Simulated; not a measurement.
# The self-interstitial K_i (8-fold void) in KF (Fm-3m) at charge −1

One charge state (−1) of a self-interstitial in KF (Fm-3m), run in a cell of 54 host atoms with 1 K put in.

Calculated with an electronic-structure code; plane-wave PAW DFT, PBEsol; relaxation and single points of a defect supercell at fixed charge in a uniform background.

## (1) The structure

The cell holds 55 atoms: 28 K and 27 F. Its edges and angles: a = 11.262 Å, b = 11.262 Å, c = 11.262 Å, α = 60.0°, β = 60.0°, γ = 60.0°. It derives from KF (space group Fm-3m). Nearest the centre at fractional (0.750, 0.750, 0.083): K55 at 0.00 Å, F54 at 2.30 Å, K49 at 2.30 Å, F32 at 2.30 Å, F44 at 2.30 Å, K13 at 2.30 Å, K37 at 2.30 Å, K51 at 2.30 Å. The cell carries charge −1.

As a file:

```xyz
55
Lattice="0.0000 7.9632 7.9632 7.9632 0.0000 7.9632 7.9632 7.9632 0.0000" Properties=species:S:1:pos:R:3 pbc="T T T"
K     0.0000    0.0000    0.0000
F     2.6544    2.6544    2.6544
K     2.6544    2.6544    0.0000
F     5.3088    5.3088    2.6544
K     5.3088    5.3088    0.0000
F     7.9632    7.9632    2.6544
K     2.6544    0.0000    2.6544
F     5.3088    2.6544    5.3088
K     5.3088    2.6544    2.6544
F     7.9632    5.3088    5.3088
K     7.9632    5.3088    2.6544
F    10.6177    7.9632    5.3088
K     5.3088    0.0000    5.3088
F     7.9632    2.6544    7.9632
K     7.9632    2.6544    5.3088
F    10.6177    5.3088    7.9632
K    10.6177    5.3088    5.3088
F    13.2721    7.9632    7.9632
K     0.0000    2.6544    2.6544
F     2.6544    5.3088    5.3088
K     2.6544    5.3088    2.6544
F     5.3088    7.9632    5.3088
K     5.3088    7.9632    2.6544
F     7.9632   10.6177    5.3088
K     2.6544    2.6544    5.3088
F     5.3088    5.3088    7.9632
K     5.3088    5.3088    5.3088
F     7.9632    7.9632    7.9632
K     7.9632    7.9632    5.3088
F    10.6177   10.6177    7.9632
K     5.3088    2.6544    7.9632
F     7.9632    5.3088   10.6177
K     7.9632    5.3088    7.9632
F    10.6177    7.9632   10.6177
K    10.6177    7.9632    7.9632
F    13.2721   10.6177   10.6177
K     0.0000    5.3088    5.3088
F     2.6544    7.9632    7.9632
K     2.6544    7.9632    5.3088
F     5.3088   10.6177    7.9632
K     5.3088   10.6177    5.3088
F     7.9632   13.2721    7.9632
K     2.6544    5.3088    7.9632
F     5.3088    7.9632   10.6177
K     5.3088    7.9632    7.9632
F     7.9632   10.6177   10.6177
K     7.9632   10.6177    7.9632
F    10.6177   13.2721   10.6177
K     5.3088    5.3088   10.6177
F     7.9632    7.9632   13.2721
K     7.9632    7.9632   10.6177
F    10.6177   10.6177   13.2721
K    10.6177   10.6177   10.6177
F    13.2721   13.2721   13.2721
K     6.6360    6.6360   11.9449
```

Screening for the image-charge correction: ε∞ = 2.02, ε0 = 6.21, from a response run on this crystal (DFPT, PBEsol) at that run's own cell.

The cell's shortest repeat is 11.3 Å.

## (2) Relaxation, PBEsol

Random displacements of about 0.05 Å break the site symmetry at the start, so that the relaxation can reach a distorted minimum if there is one. Forces are taken at one point at (¼, ¼, ¼). The cell holds 1 electron more than the neutral one, with a uniform background that keeps it neutral on the whole.

File qm1.relax/input.yaml:

```yaml
crystal:
  lattice:
    - [0.0, 2.6544134, 2.6544134]
    - [2.6544134, 0.0, 2.6544134]
    - [2.6544134, 2.6544134, 0.0]
  atoms:
    - { symbol: K, position: [0.0, 0.0, 0.0] }
    - { symbol: F, position: [0.5, 0.5, 0.5] }
  supercell: [3, 3, 3]
  defects: [{ interstitial: { symbol: K, position: [0.75, 0.75, 0.083333] } }]
total_charge: -1
basis:
  ecutwfc: 420
  xc_grid: 2
hamiltonian:
  xc: pbesol
  pseudopotentials: { kind: paw, paw: { folder: soft_1 }, xc_functional: pbe }
kpoints:
  mp_grid: { grid: [1, 1, 1], shift: [0.25, 0.25, 0.25] }
scf:
  occupations: { method: fixed }
  max_iter: 60
output:
  forces: true
  charged_corrections: { epsilon: 2.02, static_epsilon: 6.21 }
relax:
  f_tol: 0.02
  max_steps: 80
  random_displacement: { amplitude: 0.05, seed: 7738 }
checkpoint:
  write: "../qm1.relax.run"
  compress: false
  write_wavefunctions: true
  write_every: 100000
```

On the command line:

```
$ dft run input.yaml --threads 4 --pin off --max-ram 7536MiB --backend cpu --events-out ev --progress --plain --runs-dir out
```

Numbers of over 12 decimals in the logs are rounded to 6 here.

The program printed:

```text
[... repeated set-up lines and file paths are left out, and long positions are rounded to six places ...]
Engine: dft, aarch64-unknown-linux-gnu
Pseudopotentials: kind: paw
Pseudopotential: K, paw, valence charge 9, recommended cutoff 420 eV (normal), soft_1/K.paw
Pseudopotential: F, paw, valence charge 7, recommended cutoff 420 eV (normal), soft_1/F.paw
Functional definition: PBEsol
  exchange = pbesol_x
  correlation = pbesol_c
Crystal: 55 atoms, lattice volume = 1009.949 Å³
Basis set: ecut = 420 eV, 19795 PW (Γ), exchange–correlation on 160×160×160 points (8 copies of the dense FFT grid, shifted against one another)
Bands: 276, of which v1, the nominal top of the filled ones, is band 221 counted from 1 (220 counted from 0)
Symmetry: 1 space group operations
k-points: 1
Non-local potential: K, projectors of the file, l = 0: 3, l = 1: 2, l = 2: 2
Non-local potential: F, projectors of the file, l = 0: 2, l = 1: 2, l = 2: 1
PAW form: soft (Blöchl's): semilocal exchange-correlation on the pseudo side does not see the compensation charge
PAW frozen core: K, regenerated for the run's functional, and the local potential with it (the file was generated under x = pbe(κ = 0.804, μ = 0.219515), c = pbe(β = 0.066725))
PAW frozen core: F, regenerated for the run's functional, and the local potential with it (the file was generated under x = pbe(κ = 0.804, μ = 0.219515), c = pbe(β = 0.066725))
PAW one-centre angular grid: K, 110 points (default); XC on 64 Gauss nodes
PAW one-centre angular grid: F, 110 points (default); XC on 64 Gauss nodes
Initial density: superposition of atomic densities (chi_scale 0.1, normalization cell, long waves kept (reshape's long-wave potential 0.35 eV rms))
Initial wavefunctions: pseudopotential atomic-orbital guess
Functional: x = pbesol(κ = 0.804, μ = 0.123457), c = pbesol(β = 0.046)
SCF iter   1: F=—  HF=-64229.454430 eV  |F-HF|=—  |Δ(HF+E_count)|=         —  Δρ=2.39e-1  dr2=5.69e2  ethr=3.10e-3  ⟨swp⟩=8.0  Hψ=1004  notcnv=0  defer=50
preconditioner: auto → Resta (q_TF=auto, 2.377 Å⁻¹)  ε∞=3.4  [insulator: Δε(μ)=0.018 eV  Ē_g=14.727 eV  n_scr=258 (ndim 8)  ℏωp=22.8 eV  f_vac=0.000  ε∞_Penn≈3.4]
SCF iter   2: F=—  HF=-64139.008916 eV  |F-HF|=—  |Δ(HF+E_count)|=    9.04e1  Δρ=1.23e-1  dr2=8.38e1  ethr=3.10e-3  ⟨swp⟩=6.0  Hψ=618  notcnv=0  defer=53
SCF iter   3: F=—  HF=-64117.909913 eV  |F-HF|=—  |Δ(HF+E_count)|=    2.11e1  Δρ=2.88e-2  dr2=6.77e0  ethr=3.10e-3  ⟨swp⟩=3.0  Hψ=495  notcnv=0  defer=54
SCF iter   4: F=—  HF=-64116.835970 eV  |F-HF|=—  |Δ(HF+E_count)|=    1.07e0  Δρ=7.05e-3  dr2=5.98e-1  ethr=1.53e-3  ⟨swp⟩=5.0  Hψ=482  notcnv=0  defer=53
SCF iter   5: F=—  HF=-64116.892348 eV  |F-HF|=—  |Δ(HF+E_count)|=   5.64e-2  Δρ=2.86e-3  dr2=7.62e-2  ethr=1.35e-4  ⟨swp⟩=3.0  Hψ=595  notcnv=0  defer=53
SCF iter   6: F=—  HF=-64116.921850 eV  |F-HF|=—  |Δ(HF+E_count)|=   2.95e-2  Δρ=2.64e-3  dr2=4.78e-2  ethr=1.72e-5  ⟨swp⟩=4.0  Hψ=421  notcnv=0  defer=53
SCF iter   7: F=—  HF=-64116.914498 eV  |F-HF|=—  |Δ(HF+E_count)|=   7.35e-3  Δρ=4.71e-4  dr2=3.18e-3  ethr=1.08e-5  ⟨swp⟩=3.0  Hψ=413  notcnv=0  defer=53
SCF iter   8: F=—  HF=-64116.917526 eV  |F-HF|=—  |Δ(HF+E_count)|=   3.03e-3  Δρ=8.22e-5  dr2=1.21e-4  ethr=7.20e-7  ⟨swp⟩=4.0  Hψ=466  notcnv=0  defer=53
SCF iter   9: F=—  HF=-64116.917552 eV  |F-HF|=—  |Δ(HF+E_count)|=   2.62e-5  Δρ=5.10e-5  dr2=2.15e-5  ethr=2.73e-8  ⟨swp⟩=3.0  Hψ=447  notcnv=0  defer=53
SCF iter  10: F=-64116.917546 eV  HF=-64116.917550 eV  |F-HF|=4.23e-6  |Δ(HF+E_count)|=   1.93e-6  Δρ=3.01e-5  dr2=5.69e-6  ethr=2.26e-9  ⟨swp⟩=5.0  Hψ=805  notcnv=0
SCF 1 converged in 10 iterations: F = -64116.917546 eV  dr2 = 5.69e-6
  greatest PAW one-centre occupation: 0.989 electrons in one spin orbital (limit 2), on the K atom at site 54 (counted from 0), in its partial waves of l = 0
relax step   1: F+E_penalty+E_count = -64116.91754569 eV  Δ(F+E_penalty+E_count) = +0.000e0 eV  max|allowed force component| = 3.123e0 eV/Å  Δτ_max = 0.0000 Å  (10 SCF iters, dr2 threshold 1.00e-5 eV, accepted)
[... the SCF cycles and remarks between the steps are left out from here to the last step ...]
relax step   2: F+E_penalty+E_count = -64119.44461305 eV  Δ(F+E_penalty+E_count) = -2.527e0 eV  max|allowed force component| = 1.303e0 eV/Å  Δτ_max = 0.1967 Å  (6 SCF iters, dr2 threshold 1.00e-4 eV, accepted)
relax step   3: F+E_penalty+E_count = -64120.48342649 eV  Δ(F+E_penalty+E_count) = -1.039e0 eV  max|allowed force component| = 4.161e-1 eV/Å  Δτ_max = 0.2000 Å  (6 SCF iters, dr2 threshold 1.00e-4 eV, accepted)
relax step   4: F+E_penalty+E_count = -64120.65777965 eV  Δ(F+E_penalty+E_count) = -1.744e-1 eV  max|allowed force component| = 1.708e-2 eV/Å  Δτ_max = 0.1502 Å  (6 SCF iters, dr2 threshold 1.77e-5 eV, accepted)
iter 1 solved again at ethr=1.31e-9 eV; its pass at ethr=3.10e-3 eV (dr2=5.78e-6 eV) is discarded
SCF iter   1: F=—  HF=-64120.657753 eV  |F-HF|=—  |Δ(HF+E_count)|=         —  Δρ=2.41e-5  dr2=5.78e-6  ethr=1.31e-9  ⟨swp⟩=1.0  Hψ=673  notcnv=0  defer=53
SCF iter   2: F=—  HF=-64120.657779 eV  |F-HF|=—  |Δ(HF+E_count)|=   2.58e-5  Δρ=1.38e-5  dr2=2.60e-6  ethr=1.31e-9  ⟨swp⟩=2.0  Hψ=448  notcnv=0  defer=53
SCF iter   3: F=—  HF=-64120.657781 eV  |F-HF|=—  |Δ(HF+E_count)|=   1.78e-6  Δρ=1.19e-5  dr2=1.02e-6  ethr=5.87e-10  ⟨swp⟩=3.0  Hψ=411  notcnv=0  defer=53
SCF iter   4: F=-64120.657781 eV  HF=-64120.657781 eV  |F-HF|=7.79e-9  |Δ(HF+E_count)|=   2.85e-8  Δρ=1.78e-6  dr2=1.87e-8  ethr=2.26e-11  ⟨swp⟩=3.0  Hψ=921  notcnv=0
SCF 5 converged in 4 iterations: F = -64120.657781 eV  dr2 = 1.87e-8
relax step   5: F+E_penalty+E_count = -64120.65778093 eV  Δ(F+E_penalty+E_count) = -1.279e-6 eV  max|allowed force component| = 1.698e-2 eV/Å  Δτ_max = 0.0000 Å  (4 SCF iters, accepted)
NSCF: frozen V_eff on 1 k-points
the band table was solved once a step of the walk had ended and its energy, with any forces and stress, was formed, with the checks that follow a solve (1205 applications of the Hamiltonian). They found nothing against the state; [...]
SCF converged after 4 iterations
Free energy (F): -64120.657781 eV
Harris-Foulkes:  -64120.657781 eV  (|F-HF|=7.79e-9)
Internal energy: -64120.657781 eV  (E = F + TS)
E sigma→0 (E₀):  -64120.657781 eV
Fermi energy:    7.893083 eV
--- Per-component energies (eV) ---
  E_band       = -3326.890298
  E_kinetic    = 12512.135060
  E_local      = -30114.008715  (includes V_loc(G=0)·N_el)
  E_nonlocal   = 2743.872257
  E_hartree    = 10809.864782
  E_xc         = -5835.784992
  E_vxc        = -7296.997025  (∫ρ·V_xc dr)
  E_paw        = -26681.060008  (= ΣΔE_a)
  E_vpaw       = -2791.642611  (= ΣTr[D̂ρ^β])
  E_aug_tail   = 0.018670  (compensation charges beyond the density's cutoff)
  E_ewald      = -27559.861575
  E_core_change = 4.166740  (= ΣΔE_core)
  E_smearing   = -0.000000  (= −TS)
  E_closure    = 0.000000  (closes the sum)
  E_deformation_potential = -13.448881  (in the stress; not in F)
  Σ components = -64120.657781   (vs F -64120.657781, Δ=0.00e0)
--- Forces (eV/Å), atoms counted from 1 ---
  atom   1  K     -0.00726017    -0.00671522    -0.00243749
  atom   2  F     -0.00082821    -0.00237961    -0.00875574
  [... 10 atoms left out ...]
  atom  13  K     -0.00648837     0.00136324     0.00694055
  [... 18 atoms left out ...]
  atom  32  F      0.00312505    -0.01486026    -0.01351878
  [... 4 atoms left out ...]
  atom  37  K      0.00040018    -0.00380631     0.00527173
  [... 6 atoms left out ...]
  atom  44  F     -0.01492262     0.00572000    -0.01507627
  [... 3 atoms left out ...]
  atom  48  F      0.00446138     0.00084305     0.00282624
  atom  49  K     -0.00664236    -0.00403537    -0.00027921
  atom  50  F      0.01152880     0.00951567     0.01186298
  atom  51  K      0.00284746     0.01038290    -0.01010434
  [... 2 atoms left out ...]
  atom  54  F     -0.01698346    -0.01390393     0.00043428
  atom  55  K      0.00109175     0.00357985     0.00877774
  max |Σ_I F_I| component: 8.15e-6 eV/Å
--- Charged-cell corrections in eV (Makov–Payne, q = -1.000 e, ε = 6.210) ---
  F (periodic)     = -64120.657781  (uncorrected; the corrections below are reported, never added to it)
  E_corr1          = +0.333762  (monopole, q²α_M/2εL)
  F Makov-Payne    = -64120.324019  (F + E_corr1; no measured alignment; for a localised charge, not one spread in a band: unchecked)
  no potential alignment in this run, which stands beside a crystal: run the host's input off dft write-host-input, and read the two finished runs by dft place-levels (neither reads a slab, a wire or a sheet, whose cell leaves a vacuum)
--- Band table (eV) ---
  k-point 0: bands = ["-24.9950", "-24.6853", "-24.6731", "-24.6711", [... 268 left out ...] "12.2425", "12.4277", "12.4288", "12.5064"]
--- Relaxed structure (5 steps of the walk, 5 accepted, 0 SCFs on fresh bases) ---
  F+E_penalty+E_count = -64120.65778093 eV   max|allowed force component| = 1.698e-2 eV/Å
  atoms:
    - { symbol: K, position: [0.001828, 0.001905, 1.6123263168005882e-5] }
    - { symbol: F, position: [0.167278, 0.167304, 0.166349] }
    [... 10 atoms left out ...]
    - { symbol: K, position: [0.055129, 0.647920, -0.018311] }
    [... 18 atoms left out ...]
    - { symbol: F, position: [0.491627, 0.836211, 0.170380] }
    [... 4 atoms left out ...]
    - { symbol: K, position: [0.647795, 0.055596, -0.017873] }
    [... 6 atoms left out ...]
    - { symbol: F, position: [0.836065, 0.492143, 0.168404] }
    [... 3 atoms left out ...]
    - { symbol: F, position: [0.836058, 0.495284, 0.829033] }
    - { symbol: K, position: [0.649044, 0.648295, -0.017351] }
    - { symbol: F, position: [0.835461, 0.836510, 0.170941] }
    - { symbol: K, position: [0.647783, 0.649639, 0.388376] }
    [... 2 atoms left out ...]
    - { symbol: F, position: [0.836115, 0.836305, 0.825138] }
    - { symbol: K, position: [0.750229, 0.750754, 0.083654] }
```

The job ended after 64 s (4 threads of Arm Neoverse V1, shared host; peak memory 1.8 GiB; 4 min of CPU time).

Relaxation path:

```tsv
step	energy less that of the first step (eV)	largest force component (eV/Å)
1	0.0000	3.1229
2	-2.5271	1.3026
3	-3.5659	0.4161
4	-3.7402	0.0171
5	-3.7402	0.0170
```

The atoms that moved most (Å, from the sites as typed, ahead of the random displacement, the mean shift of all atoms taken out):

```tsv
atom	dx	dy	dz	length
K37	0.296	-0.295	0.292	0.510
K13	-0.299	0.291	0.289	0.508
K51	0.298	0.286	-0.287	0.503
K49	-0.289	-0.281	-0.287	0.495
F34	0.082	0.016	-0.015	0.085
F50	0.055	0.049	0.042	0.084
F12	-0.080	0.013	0.011	0.082
F20	0.077	-0.013	0.016	0.079
```

The largest force component ends at 0.0170 eV/Å, within the tolerance of 0.02 eV/Å. The energy fell by 3.74 eV, counted from the randomly displaced start.

Neighbours of K55 at the end:

```tsv
atom	distance (Å)
F50	2.375
F54	2.377
F32	2.378
F44	2.378
K49	2.801
K51	2.802
K37	2.803
K13	2.804
```

(Continued in part 2 of 2.)

[Logs are printed without paths, hosts, clocks, repeated set-up lines and the standing remarks that a program may print on its own settings, such as how far it seeks lower states.]

[Hosts, paths, dates, database ids (printed as entryN), source tags and the programs' standing remarks are cut or masked in the printed files.]

[A defect's name tells the site on which it was built; relaxed atoms can leave that site.]

[For some hosts the program warned that the k-mesh of the response run may be too coarse for force constants and the static dielectric constant; such warnings are not shown here.]
